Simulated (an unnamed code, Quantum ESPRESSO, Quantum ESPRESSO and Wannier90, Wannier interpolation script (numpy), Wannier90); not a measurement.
# I: spin Hall conductivity from Wannier functions

Wanted: a Wannier model of I with spin–orbit coupling and its spin Hall conductivity.

Program: Quantum ESPRESSO and Wannier90. Level of theory: PBEsol, plane waves, spinors with spin–orbit coupling; Wannier interpolation. Results are calculated unless marked as measured.

## Step 1: Starting point

The structure is tetragonal, space group I4/mmm (No. 139). The conventional cell has a = 3.235 Å, b = 3.235 Å, c = 8.530 Å, α = 90.00°, β = 90.00°, γ = 90.00°. Nearest to I lie 4 I at 3.23 Å.

The cell is taken from the Materials Project. 

## Step 2: The state with spin–orbit coupling

Without spin–orbit coupling the spin Hall conductivity of a non-magnetic crystal vanishes, so the run uses two-component states. It also sets the energy scale for the windows of the Wannier step.

The input, scf.in:

```
&control
  calculation = 'scf', prefix = 'w', outdir = './tmp', pseudo_dir = './pseudo'
/
&system
  ibrav = 0, nat = 1, ntyp = 1
  ecutwfc = 60
  occupations = 'smearing', smearing = 'mp', degauss = 0.009996
  nbnd = 11
  noncolin = .true., lspinorb = .true.
/
&electrons
  conv_thr = 1e-09, mixing_beta = 0.4, mixing_mode = 'TF', electron_maxstep = 100
/
CELL_PARAMETERS angstrom
 -1.61745600 1.61745600 4.26480800
 1.61745600 -1.61745600 4.26480800
 1.61745600 1.61745600 -4.26480800
ATOMIC_SPECIES
 I 1.0 I.upf
ATOMIC_POSITIONS crystal
 I 0.00000000 0.00000000 0.00000000
K_POINTS automatic
 9 9 9 0 0 0
```

The run is started by

```bash
$ OMP_NUM_THREADS=1 mpirun -n 2 pw.x -nk 2 -in scf.in > scf.out
```

The program printed:

```text
[excerpt: banner, timings and solver notes left out]
Program PWSCF v.7.5 starts
     bravais-lattice index     =            0
     lattice parameter (alat)  =       9.1454  a.u.
     unit-cell volume          =     301.1765 (a.u.)^3
     number of atoms/cell      =            1
     number of atomic types    =            1
     number of electrons       =         7.00
     number of Kohn-Sham states=           11
     kinetic-energy cutoff     =      60.0000  Ry
     charge density cutoff     =     240.0000  Ry
     scf convergence threshold =      1.0E-09
     mixing beta               =       0.4000
     number of iterations used =            8  TF        mixing
     Exchange-correlation= PBESOL
                           (   1   4  10   8   0   0   0)
     Non magnetic calculation with spin-orbit
     celldm(1)=   9.145360  celldm(2)=   0.000000  celldm(3)=   0.000000
     celldm(4)=   0.000000  celldm(5)=   0.000000  celldm(6)=   0.000000
     crystal axes: (cart. coord. in units of alat)
               a(1) = (  -0.334219   0.334219   0.881247 )
               a(2) = (   0.334219  -0.334219   0.881247 )
               a(3) = (   0.334219   0.334219  -0.881247 )
     reciprocal axes: (cart. coord. in units 2 pi/alat)
               b(1) = ( -0.000000  1.496027  0.567378 )
               b(2) = (  1.496027 -0.000000  0.567378 )
               b(3) = (  1.496027  1.496027  0.000000 )
     PseudoPot. # 1 for I  read from file:
     ./pseudo/I.upf
     Pseudo is Norm-conserving + core correction, Zval =  7.0
     Generated using ONCVPSP code by D. R. Hamann
     atomic species   valence    mass     pseudopotential
     I                 7.00     1.00000     I ( 1.00)
     16 Sym. Ops., with inversion, found
   Cartesian axes
     site n.     atom                  positions (alat units)
         1        I      tau(   1) = (   0.0000000   0.0000000   0.0000000  )
     number of k points=    75  Methfessel-Paxton smearing, width (Ry)=  0.0100
                       cart. coord. in units 2pi/alat
        k(    1) = (   0.0000000   0.0000000   0.0000000), wk =   0.0013717
        k(    2) = (   0.1662252   0.1662252   0.0000000), wk =   0.0054870
        k(    3) = (   0.3324505   0.3324505   0.0000000), wk =   0.0054870
        k(    4) = (   0.4986757   0.4986757   0.0000000), wk =   0.0054870
        k(    5) = (   0.6649009   0.6649009   0.0000000), wk =   0.0054870
        k(    6) = (   0.1662252  -0.0000000   0.0630420), wk =   0.0109739
        k(    7) = (   0.3324505   0.1662252   0.0630420), wk =   0.0219479
        k(    8) = (   0.4986757   0.3324505   0.0630420), wk =   0.0219479
[... cut ...]
    10.1324  10.1325  10.1852
          k = 0.0000-0.1662 0.4413 (  2364 PWs)   bands (ev):
   -10.5740 -10.5740  -0.5644  -0.5644   2.4774   2.4774   3.9002   3.9002
    10.3652  10.3653  10.9912
          k =-0.0000 1.1636-0.0630 (  2364 PWs)   bands (ev):
   -10.2375 -10.2375  -0.3445  -0.3445   0.6922   0.6922   4.0668   4.0668
    10.7704  10.7740  10.8438
          k =-1.3298-0.1662-0.0630 (  2368 PWs)   bands (ev):
   -10.4457 -10.4457  -0.5322  -0.5322   2.3290   2.3290   3.0617   3.0617
    11.3518  11.3519  11.7223
          k =-0.0000 0.9974-0.0000 (  2364 PWs)   bands (ev):
    -9.8004  -9.8004  -1.1587  -1.1587   0.3688   0.3688   4.3918   4.3918
     9.7014   9.7014  11.4206
          k = 0.1662 1.1636-0.0000 (  2372 PWs)   bands (ev):
   -10.1165 -10.1165  -0.2516  -0.2516   0.7933   0.7933   3.0290   3.0290
    10.9575  10.9575  12.0157
          k = 0.0000-0.0000 0.5043 (  2348 PWs)   bands (ev):
   -10.6807 -10.6807  -0.7862  -0.7862   3.2209   3.2209   4.1177   4.1177
    10.0671  10.0671  10.3357
          k =-0.0000 1.3298 0.0000 (  2364 PWs)   bands (ev):
   -10.5595 -10.5595  -0.6904  -0.6904   2.4600   2.4600   3.8868   3.8868
    10.3292  10.3293  11.5335
     the Fermi energy is     3.0942 ev
!    total energy              =     -25.91420149 Ry
     estimated scf accuracy    <          5.8E-10 Ry
     smearing contrib. (-TS)   =      -0.00027651 Ry
     internal energy E=F+TS    =     -25.91392498 Ry
     The total energy is F=E-TS. E is the sum of the following terms:
     one-electron contribution =      -0.77057910 Ry
     hartree contribution      =       2.92350883 Ry
     xc contribution           =      -7.85440771 Ry
     ewald contribution        =     -20.21244700 Ry
     convergence has been achieved in   9 iterations
     XML data file, charge density, pseudopotentials, collected wavefunctions
     Called by init_run:
     Called by electrons:
     Called by c_bands:
     Called by *egterg:
     Called by h_psi:
                                        0.00s GPU  (    1646 calls)
     General routines
     Parallel routines
=------------------------------------------------------------------------------=
   JOB DONE.
=------------------------------------------------------------------------------=
=------------------------------------------------------------------------------=
   JOB DONE.
=------------------------------------------------------------------------------=
```

The job ended after 2 min (2 MPI ranks of Arm Neoverse N1, shared host).

Numbers from this step:

* Fermi energy: 3.094 eV

The run, held to time reversal, converged; its Fermi energy lies at 3.09 eV on this program's zero.

## Step 3: States along a path

A path that lies mostly off the mesh serves as the test of the interpolation.

The input, bands.in:

```
&control
  calculation = 'bands', prefix = 'w', outdir = './tmp', pseudo_dir = './pseudo', verbosity = 'low'
/
&system
  ibrav = 0, nat = 1, ntyp = 1
  ecutwfc = 60
  occupations = 'smearing', smearing = 'mp', degauss = 0.009996
  nbnd = 11
  noncolin = .true., lspinorb = .true.
/
&electrons
  conv_thr = 1e-09, mixing_beta = 0.4, mixing_mode = 'TF', electron_maxstep = 100, diago_full_acc = .true.
/
CELL_PARAMETERS angstrom
 -1.61745600 1.61745600 4.26480800
 1.61745600 -1.61745600 4.26480800
 1.61745600 1.61745600 -4.26480800
ATOMIC_SPECIES
 I 1.0 I.upf
ATOMIC_POSITIONS crystal
 I 0.00000000 0.00000000 0.00000000
K_POINTS crystal_b
6
 0.00000000 0.00000000 0.00000000 10
 0.00000000 -0.00000000 0.50000000 10
 0.25000000 0.25000000 0.25000000 10
 0.00000000 0.50000000 -0.00000000 10
 0.00000000 0.00000000 0.00000000 10
 0.50000000 0.50000000 -0.50000000 10
```

The run is started by

```bash
$ OMP_NUM_THREADS=1 mpirun -n 2 pw.x -nk 2 -in bands.in > bands.out
```

The program printed:

```text
[excerpt: banner, timings and solver notes left out]
[banner, memory and clock lines left out]
     bravais-lattice index     =            0
     lattice parameter (alat)  =       9.1454  a.u.
     unit-cell volume          =     301.1765 (a.u.)^3
     number of atoms/cell      =            1
     number of atomic types    =            1
     number of electrons       =         7.00
     number of Kohn-Sham states=           11
     kinetic-energy cutoff     =      60.0000  Ry
     charge density cutoff     =     240.0000  Ry
     Exchange-correlation= PBESOL
[...]
k =-0.0000-0.0000 0.4539 (  2364 PWs)   bands (ev):
   -10.6891 -10.6891  -0.7136  -0.7136   3.2290   3.2290   4.1251   4.1251
    10.0862  10.0862  10.3584
          k =-0.0000-0.0000 0.5106 (  2348 PWs)   bands (ev):
   -10.6800 -10.6800  -0.7925  -0.7925   3.2201   3.2201   4.1170   4.1170
    10.0655  10.0655  10.3334
          k = 0.0000 0.0000 0.5674 (  2340 PWs)   bands (ev):
   -10.6769 -10.6769  -0.8192  -0.8192   3.2171   3.2171   4.1143   4.1143
    10.0584  10.0584  10.3238
     XML data file, pseudopotentials, collected wavefunctions
                                        0.00s GPU  (    1151 calls)
                                        0.00s GPU  (    1151 calls)
```

Elapsed: 67 s, on 2 MPI ranks.

## Step 4: Non-self-consistent run

This interface needs every point of a uniform mesh, without symmetry, and many empty states for the outer window.

The input, nscf.in:

```
&control
  calculation = 'nscf', prefix = 'w', outdir = './tmp', pseudo_dir = './pseudo', verbosity = 'low'
/
&system
  ibrav = 0, nat = 1, ntyp = 1
  ecutwfc = 60
  occupations = 'smearing', smearing = 'mp', degauss = 0.009996
  nbnd = 14
  noncolin = .true., lspinorb = .true.
  nosym = .true., noinv = .true.
/
&electrons
  conv_thr = 1e-09, mixing_beta = 0.4, mixing_mode = 'TF', electron_maxstep = 100, diago_full_acc = .true.
/
CELL_PARAMETERS angstrom
 -1.61745600 1.61745600 4.26480800
 1.61745600 -1.61745600 4.26480800
 1.61745600 1.61745600 -4.26480800
ATOMIC_SPECIES
 I 1.0 I.upf
ATOMIC_POSITIONS crystal
 I 0.00000000 0.00000000 0.00000000
K_POINTS crystal
216
 0.0000000000 0.0000000000 0.0000000000 0.00462963
 0.0000000000 0.0000000000 0.1666666667 0.00462963
 0.0000000000 0.0000000000 0.3333333333 0.00462963
 ... (the rest of the uniform mesh)
```

The run is started by

```bash
$ OMP_NUM_THREADS=1 mpirun -n 2 pw.x -nk 2 -in nscf.in > nscf.out
```

The program printed:

```text
[excerpt: banner, timings and solver notes left out]
[banner, memory and clock lines left out]
     bravais-lattice index     =            0
     lattice parameter (alat)  =       9.1454  a.u.
     unit-cell volume          =     301.1765 (a.u.)^3
     number of atoms/cell      =            1
     number of atomic types    =            1
     number of electrons       =         7.00
     number of Kohn-Sham states=           14
     kinetic-energy cutoff     =      60.0000  Ry
     charge density cutoff     =     240.0000  Ry
[...]
Dense  grid:    18843 G-vectors     FFT dimensions: (  45,  45,  45)
     The potential is recalculated from file :
     ./tmp/w.save/charge-density
     Starting wfcs are    8 randomized atomic wfcs +    6 random wfcs
     Band Structure Calculation
     End of band structure calculation
     Number of k-points >= 100: set verbosity='high' to print the bands.
     the Fermi energy is     2.6103 ev
     (compare with:     3.0942 eV, computed in scf)
     XML data file, pseudopotentials, collected wavefunctions
                                        0.00s GPU  (    4580 calls)
                                        0.00s GPU  (    4580 calls)
```

Elapsed: 6 min, on 2 MPI ranks; 12 min of CPU time.

## Step 5: Overlaps, projections and spin matrices

Overlaps between neighbouring points give spreads and the position operator; the spin matrices serve the spin current.

The input, pw2wan.in:

```
&inputpp
  outdir = './tmp', prefix = 'w', seedname = 'w'
  write_mmn = .true., write_amn = .true., write_spn = .true., spn_formatted = .true.
/
```

The run is started by

```bash
$ OMP_NUM_THREADS=1 mpirun -n 2 pw2wannier90.x -in pw2wan.in > pw2wannier90.out
```

The program printed:

```text
[excerpt: banner, timings and solver notes left out]
[banner, memory and clock lines left out]
     Reading nscf_save data
     ./tmp/w.save/
     IMPORTANT: XC functional enforced from input :
     Exchange-correlation= PBESOL
                           (   1   4  10   8   0   0   0)
     Any further DFT definition will be discarded
     Please, verify this is what you really want
     Reading collected, re-writing distributed wavefunctions
      Spin CASE ( non-collinear )
  Wannier mode is: standalone
  -----------------
  *** Reading nnkp
  -----------------
[...]
0.000000    0.000000    0.000000  1  1  1    1.000000
[... cut ...]
  *** Compute  A projections
  Number of local k points =      216
  AMN calculated
  ---------------
  *** Compute  M
  ---------------
  Number of local k points =      216
  MMN calculated
  ------------------
  *** Compute  Spin
  ------------------
  Number of local k points =      216
  SPIN calculated
  *** Orbital terms are not computed
  *** SHC terms are not computed
  ----------------
  *** Write bands
  ----------------
  *** Plot info is not printed
  *** Parity info is not printed
  ------------
  *** Stop pp
  ------------
     Internal routines:
     Internal routines:
```

The job ended after 67 s (2 MPI ranks; 2.2 min of CPU time).

## Step 6: Wannier90

The subspace is chosen for smoothness across the zone with the frozen states kept; with no localisation steps the functions are the projections of the trial orbitals on that subspace.

The input, w.win:

```
num_wann = 8
num_bands = 14
dis_win_max = 10.47
dis_froz_max = 1.35
dis_num_iter = 100
dis_conv_tol = 1e-7
dis_mix_ratio = 0.8
num_iter = 0
conv_tol = 1e-6
conv_window = 4
num_print_cycles = 50
guiding_centres = true
spinors = true
spn_formatted = true
write_u_matrices = true
begin projections
f=0.000000,0.000000,0.000000:s;p
end projections
begin unit_cell_cart
ang
 -1.61745600 1.61745600 4.26480800
 1.61745600 -1.61745600 4.26480800
 1.61745600 1.61745600 -4.26480800
end unit_cell_cart
begin atoms_frac
I 0.00000000 0.00000000 0.00000000
end atoms_frac
mp_grid = 6 6 6
begin kpoints
 0.0000000000 0.0000000000 0.0000000000
 0.0000000000 0.0000000000 0.1666666667
 0.0000000000 0.0000000000 0.3333333333
 ... (the rest of the uniform mesh)
end kpoints
```

The run is started by

```bash
$ OMP_NUM_THREADS=1 mpirun -n 2 wannier90.x w > wannier90.out
```

The program printed:

```text
[excerpt: banners, tables of k-points and intermediate centres left out]
                                    SYSTEM
                                    ------
                              Lattice Vectors (Ang)
                    a_1    -1.617456   1.617456   4.264808
                    a_2     1.617456  -1.617456   4.264808
                    a_3     1.617456   1.617456  -4.264808
                   Unit Cell Volume:      44.62975  (Ang^3)
                        Reciprocal-Space Vectors (Ang^-1)
                    b_1    -0.000000   1.942305   0.736632
                    b_2     1.942305  -0.000000   0.736632
                    b_3     1.942305   1.942305   0.000000
 *----------------------------------------------------------------------------*
 |   Site       Fractional Coordinate          Cartesian Coordinate (Ang)     |
 +----------------------------------------------------------------------------+
 | i    1   0.00000   0.00000   0.00000   |    0.00000   0.00000   0.00000    |
 *----------------------------------------------------------------------------*
                                ------------
                                K-POINT GRID
                                ------------
             Grid size =  6 x  6 x  6      Total points =  216
 *---------------------------------- MAIN ------------------------------------*
 |  Number of Wannier Functions               :                 8             |
 |  Number of Objective Wannier Functions     :                 8             |
 |  Number of input Bloch states              :                14             |
 |  Output verbosity (1=low, 5=high)          :                 1             |
[... cut ...]
   Number of target bands to extract:    8
                   Unitarised projection of Wannier functions
                   ------------------------------------------
   A_mn = <psi_m|g_n> --> S = A.A^+ --> U = S^-1/2.A
   In dis_project... done
   Using an inner window (linner = T)
   In dis_proj_froz... done
                   Extraction of optimally-connected subspace
                   ------------------------------------------
 +---------------------------------------------------------------------+<-- DIS
 |  Iter     Omega_I(i-1)      Omega_I(i)      Delta (frac.)    Time   |<-- DIS
 +---------------------------------------------------------------------+<-- DIS
[... further iterations ...]
             <<<      Delta < 1.000E-07  over  3 iterations     >>>
             <<< Disentanglement convergence criteria satisfied >>>
        Final Omega_I     9.28415307 (Ang^2)
 +----------------------------------------------------------------------------+
 Writing checkpoint file w.chk... done
 *------------------------------- WANNIERISE ---------------------------------*
[... further iterations ...]
 | Iter  Delta Spread     RMS Gradient      Spread (Ang^2)  |<-- CONV
 +--------------------------------------------------------------------+<-- CONV
 Initial State
      0     0.139E+02     0.0000000000       13.9409789667  <-- CONV
 Final State
  WF centre and spread    1  ( -0.000000, -0.000000, -0.000000 )     1.20559404
  WF centre and spread    2  (  0.000000,  0.000000,  0.000000 )     1.20559404
  WF centre and spread    3  (  0.000000, -0.000000, -0.000000 )     1.99337598
  WF centre and spread    4  ( -0.000000, -0.000000, -0.000000 )     1.99337598
  WF centre and spread    5  ( -0.000000,  0.000000,  0.000000 )     1.88575973
  WF centre and spread    6  (  0.000000,  0.000000, -0.000000 )     1.88575973
  WF centre and spread    7  ( -0.000000,  0.000000, -0.000000 )     1.88575973
  WF centre and spread    8  ( -0.000000,  0.000000,  0.000000 )     1.88575973
  Sum of centres and spreads ( -0.000000,  0.000000, -0.000000 )    13.94097897
         Spreads (Ang^2)       Omega I      =     9.284153071
        ================       Omega D      =     0.000452162
                               Omega OD     =     4.656373734
    Final Spread (Ang^2)       Omega Total  =    13.940978967
 Writing checkpoint file w.chk... done
 *---------------------------------------------------------------------------*
 |                               PLOTTING                                    |
 *---------------------------------------------------------------------------*
 All done: wannier90 exiting
```

This step gave:

* gauge-invariant spread: 9.284 Å²
* diagonal spread: 4.52e-4 Å²
* off-diagonal spread: 4.656 Å²
* total spread: 13.94 Å²

[end of part 1 of 2]

[Logs and program files are shortened in this print: banners, set-up blocks, solver, clock and traceback lines can be left out without a mark of their own.]

[Logs are printed without paths, hosts, clocks, repeated set-up lines and the standing remarks that a program may print on its own settings, such as how far it seeks lower states.]

[Hosts, paths, dates, database ids (printed as entryN), source tags and the programs' standing remarks are cut or masked in the printed files.]

[Where a cell is said to come from a database of computed structures, the database is the Materials Project.]

[Lattice constants of own cells that a recipe calls measured were typed without a cited source.]
